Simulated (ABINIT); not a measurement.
## Sr2GaSbO6 (I4/m): G0W0 with and without spin-orbit coupling

Aim: spinor G0W0 for Sr2GaSbO6 (I4/m) beside the scalar-relativistic result.

Main program and level: ABINIT 10.8.3; PBEsol and many-body steps on it, plane waves.

### 1. The structure

Symmetry: I4/m, No. 87, tetragonal system. Conventional cell: a = 5.595 Å, b = 5.595 Å, c = 8.106 Å, α = 90.00°, β = 90.00°, γ = 90.00°. Sr has 12 O at 2.61 to 3.07 Å nearest. Nearest to Ga lie 6 O at 2.00 to 2.04 Å. Nearest to Sb lie 6 O at 2.01 Å. O has 1 Ga at 2.00 Å and 1 Sb at 2.01 Å and 4 Sr at 2.61 to 3.07 Å nearest. Nearest to O lie 1 Sb at 2.01 Å and 1 Ga at 2.04 Å and 4 Sr at 2.80 Å. Farther neighbours and most contacts between anions are not listed.

As a file:

```cif
data_structure
_symmetry_space_group_name_H-M 'I4/m'
_symmetry_Int_Tables_number 87
_cell_length_a 5.5946
_cell_length_b 5.5946
_cell_length_c 8.1060
_cell_angle_alpha 90.000
_cell_angle_beta 90.000
_cell_angle_gamma 90.000
_cell_volume 253.71
loop_
_atom_site_label
_atom_site_type_symbol
_atom_site_symmetry_multiplicity
_atom_site_Wyckoff_symbol
_atom_site_fract_x
_atom_site_fract_y
_atom_site_fract_z
_atom_site_occupancy
Sr1 Sr 4 d 0.00000 0.50000 0.25000 1
Ga1 Ga 2 a 0.00000 0.00000 0.00000 1
Sb1 Sb 2 b 0.50000 0.50000 0.00000 1
O1 O 8 h 0.70861 0.79195 0.00000 1
O2 O 4 e 0.50000 0.50000 0.24791 1
```

The cell and positions are those that the Materials Project relaxed with its own functionals (PBE, PBE+U or r2SCAN), kept fixed. Spin-orbit coupling is left out unless a step names it.

### 2. Empty states on the mesh, 2×2×2 mesh, 122 bands

This step: ABINIT 10.8.3; DFT, PBEsol, plane waves, norm-conserving pseudopotentials.

The sums over transitions need many empty states on a uniform mesh; this step solves for them.

Input file run.abi:

```
acell 3*1.0 Angstrom
rprim 
  -2.797294000000 2.797294000000 4.052986000000
  2.797294000000 -2.797294000000 4.052986000000
  2.797294000000 2.797294000000 -4.052986000000
ntypat 4
znucl 38 31 51 8
natom 10
typat 1 1 2 3 4 4 4 4 4 4
xred 
  0.750000000000 0.250000000000 0.500000000000
  0.250000000000 0.750000000000 0.500000000000
  0.000000000000 0.000000000000 0.000000000000
  0.500000000000 0.500000000000 0.000000000000
  0.791948000000 0.708613000000 0.500561000000
  0.291387000000 0.791948000000 0.083333333333
  0.708613000000 0.208052000000 0.916666666667
  0.208052000000 0.291387000000 0.499439000000
  0.747908000000 0.747908000000 0.000000000000
  0.252092000000 0.252092000000 0.000000000000
pp_dirpath "pseudos"
pseudos "Sr.upf, Ga.upf, Sb.upf, O.upf"
ecut 45
ngkpt 2 2 2
nshiftk 1
shiftk 0 0 0
kptopt 1
chksymbreak 0
iscf -2
irdden 1
istwfk *1
nband 122
nbdbuf 10
tolwfr 1e-09
nstep 60
prtvol 0
indata_prefix "in"
outdata_prefix "out"
tmpdata_prefix "tmp"
```

Run with:

```bash
OMP_NUM_THREADS=4 mpirun -n 4 abinit run.abi > log
```

Numbers of over 12 decimals in the logs are rounded to 6 here.

Output:

```text
.Version 10.8.3 of ABINIT. v10.8.2 released Aug 2026.

 Symmetries : space group I4/m (# 87); Bravais tI (body-center tetrag.)
[... echo of the input left out ...]
== DATASET  1 ==================================================================
-   mpi_nproc: 4, omp_nthreads: 4 (-1 if OMP is not activated)

--- !DatasetInfo
iteration_state: {dtset: 1, }
dimensions: {natom: 10, nkpt: 4, mband: 122, nsppol: 1, nspinor: 1, nspden: 1, mpw: 12386, }
cutoff_energies: {ecut:  45.0, pawecutdg:  -1.0, }
[...]
1.26885    1.28958    1.30995    1.32488    1.34424    1.34770    1.34770    1.35551
   1.36036    1.36403    1.36445    1.36445    1.37478    1.40038    1.40666    1.40771
   1.42214    1.42214
 prteigrs : prtvol=0 or 1, do not print more k-points.

== END DATASET(S) ==============================================================
================================================================================

 -outvars: echo values of variables after computation  --------
            nband         122
             nkpt           4
          spgroup          87
 [... the other variables as echoed above ...]

 Calculation completed.
```

It took 58 s on 4 MPI ranks of Arm Neoverse N1, shared host; peak memory 0.57 GiB.

Numbers from this step:

```
gap                                                           : 1.244 eV
k of the valence top                                          : 0, 0, 0
k of the conduction bottom                                    : 0, 0, 0
least direct gap                                              : 1.244 eV
k points computed                                             : 4
lowest point of the top converged band, above the valence top : 30.00 eV
```

On this mesh the gap is 1.244 eV.

The density comes from a self-consistent run that is not shown.

### 3. Screening, 2×2×2 mesh, 112 bands, screening to 98 eV

The RPA dielectric matrix is built and inverted for each q.

This step: RPA screening on PBEsol, plane waves, norm-conserving pseudopotentials.

run.abi: that of step 2 with these lines changed.

```diff
@@ -28,10 +28,11 @@
 chksymbreak 0
-iscf -2
-irdden 1
 istwfk *1
-nband 122
-nbdbuf 10
-tolwfr 1e-09
-nstep 60
-prtvol 0
+occopt 1
+irdwfk 1
+optdriver 3
+nband 112
+ecuteps 3.6
+inclvkb 0
+awtr 1
+symchi 1
 indata_prefix "in"
```

Run with:

```bash
OMP_NUM_THREADS=1 mpirun -n 16 abinit run.abi > log
```

Output:

```text
.Version 10.8.3 of ABINIT. v10.8.2 released Aug 2026.

 Symmetries : space group I4/m (# 87); Bravais tI (body-center tetrag.)
[... echo of the input left out ...]
== DATASET  1 ==================================================================
-   mpi_nproc: 16, omp_nthreads: 1 (-1 if OMP is not activated)

--- !DatasetInfo
iteration_state: {dtset: 1, }
dimensions: {natom: 10, nkpt: 4, mband: 112, nsppol: 1, nspinor: 1, nspden: 1, mpw: 12386, }
cutoff_energies: {ecut:  45.0, pawecutdg:  -1.0, }
electrons: {nelect:   1.00000000E+02, charge:   0.00000000E+00, occopt:   1.00000000E+00, tsmear:   1.00000000E-02, }

 SCREENING: Calculation of the susceptibility and dielectric matrices

 Based on a program developped by R.W. Godby, V. Olevano, G. Onida, and L. Reining.
 Incorporated in ABINIT by V. Olevano, G.-M. Rignanese, and M. Torrent.
.Using double precision arithmetic ; gwpc =  8

[... cell and pseudopotentials left out ...]
--------------------------------------------------------------------------------

 ==== K-mesh for the wavefunctions ====
 Number of points in the irreducible wedge :     4
[... list of points left out ...]
 Together with  8 symmetry operations and time-reversal symmetry
 yields     8 points in the full Brillouin Zone.

 ==== Q-mesh for the screening function ====
 Number of points in the irreducible wedge :     4
[... list of points left out ...]
 Together with  8 symmetry operations and time-reversal symmetry
 yields     8 points in the full Brillouin Zone.

 setmesh: FFT mesh size selected  =    45x   45x   45
          total number of points  =        91125

 vcoul_init : cutoff-mode = AUXILIARY_FUNCTION
 q-points for optical limit:   1
     1)      0.000010    0.000020    0.000030

- screening: taking advantage of time-reversal symmetry
- Maximum band index for partially occupied states nbvw = 50
- Remaining bands to be divided among processors   nbcw = 62
- Number of bands treated by each node ~3

 Number of electrons calculated from density =  100.0000; Expected =  100.0000
 average of density, n =  0.116813
 r_s =    1.2690
 omega_plasma =   32.9687 [eV]

 calculating chi0 at frequencies [eV] :
  1    0.000000E+00    0.000000E+00
  2    0.000000E+00    3.296869E+01

--------------------------------------------------------------------------------
  q-point number  1        q = ( 0.000000, 0.000000, 0.000000) [r.l.u.]
--------------------------------------------------------------------------------
[... chi0 elements left out ...]
 For q-point:  0.000010 0.000020 0.000030
  dielectric constant =   9.5666
  dielectric constant without local fields =  10.3110

  Average fulfillment of the sum rule on Im[epsilon] for q-point    1 :     29.05  [%]
[... wings left out ...]
  q-point number  2        q = ( 0.500000, 0.000000, 0.000000) [r.l.u.]
--------------------------------------------------------------------------------
[... chi0 elements left out ...]
  Average fulfillment of the sum rule on Im[epsilon] for q-point    2 :     35.06  [%]

 [... 2 further q-points ...]
```

Wall time 34 s (16 MPI ranks); peak memory 6.8 GiB.

Numbers from this step:

```
ε∞ with local fields, on this mesh, along the program's q direction : 9.567
the same without local fields                                       : 10.31
plasma frequency                                                    : 32.97 eV
plane waves in the screening matrix                                 : 283
```

Local fields lower ε∞ by 7 %. On a Γ-centred mesh this coarse the value itself is usually too large, while a short band sum pulls it down.

### 4. Scalar-relativistic

The self-energy is evaluated for the states that the input lists, and the levels follow from it, in one-shot runs by the linearised quasiparticle equation.

This step: G0W0 on PBEsol, plane waves, norm-conserving pseudopotentials.

run.abi: that of step 3 with these lines changed.

```diff
@@ -31,8 +31,15 @@
 irdwfk 1
-optdriver 3
+optdriver 4
 nband 112
+gwcalctyp 0
+ecutsigx 45
+symsigma 1
+nkptgw 1
+kptgw 
+  0.0000000000 0.0000000000 0.0000000000
+bdgw 
+  49 52
 ecuteps 3.6
-inclvkb 0
-awtr 1
-symchi 1
+irdscr 1
+ppmodel 1
 indata_prefix "in"
```

Output:

```text
.Version 10.8.3 of ABINIT. v10.8.2 released Aug 2026.

 Symmetries : space group I4/m (# 87); Bravais tI (body-center tetrag.)
[... echo of the input left out ...]
== DATASET  1 ==================================================================
-   mpi_nproc: 16, omp_nthreads: 1 (-1 if OMP is not activated)

--- !DatasetInfo
iteration_state: {dtset: 1, }
dimensions: {natom: 10, nkpt: 4, mband: 112, nsppol: 1, nspinor: 1, nspden: 1, mpw: 12386, }
cutoff_energies: {ecut:  45.0, pawecutdg:  -1.0, }
electrons: {nelect:   1.00000000E+02, charge:   0.00000000E+00, occopt:   1.00000000E+00, tsmear:   1.00000000E-02, }

 SIGMA: Calculation of the GW corrections

 Based on a program developped by R.W. Godby, V. Olevano, G. Onida, and L. Reining.
 Incorporated in ABINIT by V. Olevano, G.-M. Rignanese, and M. Torrent.
.Using double precision arithmetic ; gwpc =  8

[... cell and pseudopotentials left out ...]
--------------------------------------------------------------------------------

 ==== K-mesh for the wavefunctions ====
 Number of points in the irreducible wedge :     4
[... list of points left out ...]
 Together with  8 symmetry operations and time-reversal symmetry
 yields     8 points in the full Brillouin Zone.

 ==== Q-mesh for screening function ====
 Number of points in the irreducible wedge :     4
[... list of points left out ...]
 Together with  8 symmetry operations and time-reversal symmetry
 yields     8 points in the full Brillouin Zone.

 vcoul_init : cutoff-mode = AUXILIARY_FUNCTION
 q-points for optical limit:   1
     1)      0.000010    0.000020    0.000030
 setmesh: FFT mesh size selected  =   120x  120x  120
          total number of points  =      1728000

 Number of electrons calculated from density =  100.0000; Expected =  100.0000
 average of density, n =  0.116813
 r_s =    1.2690
 omega_plasma =   32.9687 [eV]

 === KS Band Gaps ===
  >>>> For spin  1
   Minimum direct gap =   1.2440 [eV], located at k-point      :   0.0000  0.0000  0.0000
   Fundamental gap    =   1.2440 [eV], Top of valence bands at :   0.0000  0.0000  0.0000
                                       Bottom of conduction at :   0.0000  0.0000  0.0000
 SIGMA fundamental parameters:
 PLASMON POLE MODEL  1
 number of plane-waves for SigmaX                12327
 number of plane-waves for SigmaC and W            283
 number of plane-waves for wavefunctions         12327
 number of bands                                   112
 number of independent spin polarizations            1
 number of spinorial components                      1
 number of k-points in IBZ                           4
 number of q-points in IBZ                           4
 number of symmetry operations                       8
 number of k-points in BZ                            8
 number of q-points in BZ                            8
 number of frequencies for dSigma/dE                 9
 frequency step for dSigma/dE [eV]                0.25
 number of omega for Sigma on real axis              0
 max omega for Sigma on real axis  [eV]           0.00
 zcut for avoiding poles [eV]                     0.10

 EPSILON^-1 parameters (SCR file):
 dimension of the eps^-1 matrix on file            283
 dimension of the eps^-1 matrix used               283
 number of plane-waves for wavefunctions         12327
 number of bands                                   112
 number of q-points in IBZ                           4
 number of frequencies                               2
 number of real frequencies                          1
 number of imag frequencies                          1

 matrix elements of self-energy operator (all in [eV])

 Perturbative Calculation

--- !SelfEnergy_ee
iteration_state: {dtset: 1, }
kpoint     : [   0.000,    0.000,    0.000, ]
spin       : 1
KS_gap     :    1.244
QP_gap     :    2.616
Delta_QP_KS:    1.372
data: !SigmaeeData |
     Band     E0 <VxcDFT>   SigX SigC(E0)      Z dSigC/dE  Sig(E)    E-E0       E
       49   6.470 -19.745 -24.835   5.405   0.786  -0.272 -19.498   0.247   6.717
       50   6.470 -19.745 -24.835   5.405   0.786  -0.272 -19.498   0.247   6.717
       51   7.714 -17.944 -14.605  -1.368   0.822  -0.217 -16.325   1.620   9.333
       52  11.951 -10.593  -5.299  -3.358   0.863  -0.159  -8.923   1.670  13.621

== END DATASET(S) ==============================================================
================================================================================

 -outvars: echo values of variables after computation  --------
           etotal      0.0000000000E+00
            nband         112
             nkpt           4
          spgroup          87
 [... the other variables as echoed above ...]

 Calculation completed.
```

Elapsed: 16 s, on 16 MPI ranks; peak memory 12 GiB; 4.1 min of CPU time.

Numbers from this step:

```
G0W0 gap on the points computed              : 2.616 eV
starting gap on the mesh                     : 1.244 eV
k of the valence top                         : 0, 0, 0
k of the conduction bottom                   : 0, 0, 0
Z at the valence top                         : 0.786
Z at the conduction bottom                   : 0.822
least direct G0W0 gap on the computed points : 2.616 eV
```

The gap on the mesh goes from 1.24 eV to 2.62 eV, a correction of +1.37 eV.

### 5. Empty states on the mesh, 2×2×2 mesh, 246 bands

This step: DFT, PBEsol with spin-orbit coupling, plane waves, norm-conserving pseudopotentials.

run.abi: that of step 4 with these lines changed.

```diff
@@ -23,2 +23,3 @@
 ecut 45
+nspinor 2
 ngkpt 2 2 2
@@ -28,18 +29,10 @@
 chksymbreak 0
+iscf -2
+irdden 1
 istwfk *1
-occopt 1
-irdwfk 1
-optdriver 4
-nband 112
-gwcalctyp 0
-ecutsigx 45
-symsigma 1
-nkptgw 1
-kptgw 
-  0.0000000000 0.0000000000 0.0000000000
-bdgw 
-  49 52
-ecuteps 3.6
-irdscr 1
-ppmodel 1
+nband 246
+nbdbuf 22
+tolwfr 1e-09
+nstep 60
+prtvol 0
 indata_prefix "in"
```

Run with:

```bash
OMP_NUM_THREADS=4 mpirun -n 4 abinit run.abi > log
```

Output:

```text
.Version 10.8.3 of ABINIT. v10.8.2 released Aug 2026.

 Symmetries : space group I4/m (# 87); Bravais tI (body-center tetrag.)
[... echo of the input left out ...]
== DATASET  1 ==================================================================
-   mpi_nproc: 4, omp_nthreads: 4 (-1 if OMP is not activated)

--- !DatasetInfo
iteration_state: {dtset: 1, }
dimensions: {natom: 10, nkpt: 4, mband: 246, nsppol: 1, nspinor: 2, nspden: 1, mpw: 12386, }
cutoff_energies: {ecut:  45.0, pawecutdg:  -1.0, }
[...]
1.36045    1.36045    1.36389    1.36389    1.36449    1.36449    1.36496    1.36496
   1.37482    1.37482    1.40046    1.40046    1.40669    1.40669    1.40776    1.40776
   1.42198    1.42198    1.42224    1.42224    1.46439    1.46558
 prteigrs : prtvol=0 or 1, do not print more k-points.

== END DATASET(S) ==============================================================
================================================================================

 -outvars: echo values of variables after computation  --------
            nband         246
             nkpt           4
          spgroup          87
 [... the other variables as echoed above ...]

 Calculation completed.
```

It took 6.8 min on 4 MPI ranks; peak memory 0.9 GiB; 52 min of CPU time.

This step gave:

| Item | Value |
| --- | --- |
| gap | 1.245 eV |
| k of the valence top | 0, 0, 0 |
| k of the conduction bottom | 0, 0, 0 |
| least direct gap | 1.245 eV |
| k points computed | 4 |
| lowest point of the top converged band, above the valence top | 30.05 eV |

On this mesh the gap is 1.245 eV.

The density comes from a self-consistent run that is not shown, made with spin-orbit coupling and fully relativistic files.

### 6. Screening, 2×2×2 mesh, 224 bands, screening to 98 eV

This step: RPA screening on PBEsol with spin-orbit coupling, plane waves, norm-conserving pseudopotentials.

run.abi: that of step 5 with these lines changed.

```diff
@@ -29,10 +29,11 @@
 chksymbreak 0
-iscf -2
-irdden 1
 istwfk *1
-nband 246
-nbdbuf 22
-tolwfr 1e-09
-nstep 60
-prtvol 0
+occopt 1
+irdwfk 1
+optdriver 3
+nband 224
+ecuteps 3.6
+inclvkb 0
+awtr 1
+symchi 1
 indata_prefix "in"
```

Run with:

```bash
OMP_NUM_THREADS=1 mpirun -n 16 abinit run.abi > log
```

Output:

```text
.Version 10.8.3 of ABINIT. v10.8.2 released Aug 2026.

 Symmetries : space group I4/m (# 87); Bravais tI (body-center tetrag.)
[... echo of the input left out ...]
== DATASET  1 ==================================================================
-   mpi_nproc: 16, omp_nthreads: 1 (-1 if OMP is not activated)

--- !DatasetInfo
iteration_state: {dtset: 1, }
dimensions: {natom: 10, nkpt: 4, mband: 224, nsppol: 1, nspinor: 2, nspden: 1, mpw: 12386, }
cutoff_energies: {ecut:  45.0, pawecutdg:  -1.0, }
electrons: {nelect:   1.00000000E+02, charge:   0.00000000E+00, occopt:   1.00000000E+00, tsmear:   1.00000000E-02, }

 SCREENING: Calculation of the susceptibility and dielectric matrices

 Based on a program developped by R.W. Godby, V. Olevano, G. Onida, and L. Reining.
 Incorporated in ABINIT by V. Olevano, G.-M. Rignanese, and M. Torrent.
.Using double precision arithmetic ; gwpc =  8

[... cell and pseudopotentials left out ...]
--------------------------------------------------------------------------------

 ==== K-mesh for the wavefunctions ====
 Number of points in the irreducible wedge :     4
[... list of points left out ...]
 Together with  8 symmetry operations and time-reversal symmetry
 yields     8 points in the full Brillouin Zone.

 ==== Q-mesh for the screening function ====
 Number of points in the irreducible wedge :     4
[... list of points left out ...]
 Together with  8 symmetry operations and time-reversal symmetry
 yields     8 points in the full Brillouin Zone.

 setmesh: FFT mesh size selected  =    45x   45x   45
          total number of points  =        91125

 vcoul_init : cutoff-mode = AUXILIARY_FUNCTION
 q-points for optical limit:   1
     1)      0.000010    0.000020    0.000030

- screening: taking advantage of time-reversal symmetry
- Maximum band index for partially occupied states nbvw = 100
- Remaining bands to be divided among processors   nbcw = 124
- Number of bands treated by each node ~7

 Number of electrons calculated from density =  100.0000; Expected =  100.0000
 average of density, n =  0.116813
 r_s =    1.2690
 omega_plasma =   32.9687 [eV]

 calculating chi0 at frequencies [eV] :
  1    0.000000E+00    0.000000E+00
  2    0.000000E+00    3.296869E+01

--------------------------------------------------------------------------------
  q-point number  1        q = ( 0.000000, 0.000000, 0.000000) [r.l.u.]
--------------------------------------------------------------------------------
[... chi0 elements left out ...]
 For q-point:  0.000010 0.000020 0.000030
  dielectric constant =   9.5464
  dielectric constant without local fields =  10.2865

  Average fulfillment of the sum rule on Im[epsilon] for q-point    1 :     29.06  [%]
[... wings left out ...]
  q-point number  2        q = ( 0.500000, 0.000000, 0.000000) [r.l.u.]
--------------------------------------------------------------------------------
[... chi0 elements left out ...]
  Average fulfillment of the sum rule on Im[epsilon] for q-point    2 :     35.10  [%]

 [... 2 further q-points ...]
```

Wall time 4.6 min (16 MPI ranks); peak memory 23 GiB.

This step gave:

| Property | Result |
| --- | --- |
| ε∞ with local fields, on this mesh, along the program's q direction | 9.546 |
| the same without local fields | 10.29 |
| plasma frequency | 32.97 eV |
| plane waves in the screening matrix | 283 |

[end of part 1 of 2]

[Paths, hosts, dates, memory and timing lines, banners, echoed tables and standing remarks are left out of the program output.]

[Logs are printed without paths, hosts, clocks, repeated set-up lines and the standing remarks that a program may print on its own settings, such as how far it seeks lower states.]

[Runs of the session that timed out or met a known fault of the program may be left out.]

[Hosts, paths, dates, database ids (printed as entryN), source tags and the programs' standing remarks are cut or masked in the printed files.]

[G0W0 gaps are taken among the corrected bands and points alone; a level outside them can change the order at an edge.]

[Where the unnamed code stands beside ABINIT at settings called matched, ABINIT's density can come from a denser mesh and the files from another edition; pairs whose starting gaps differed by over 0.03 eV were left out, so agreement reads better than it is.]
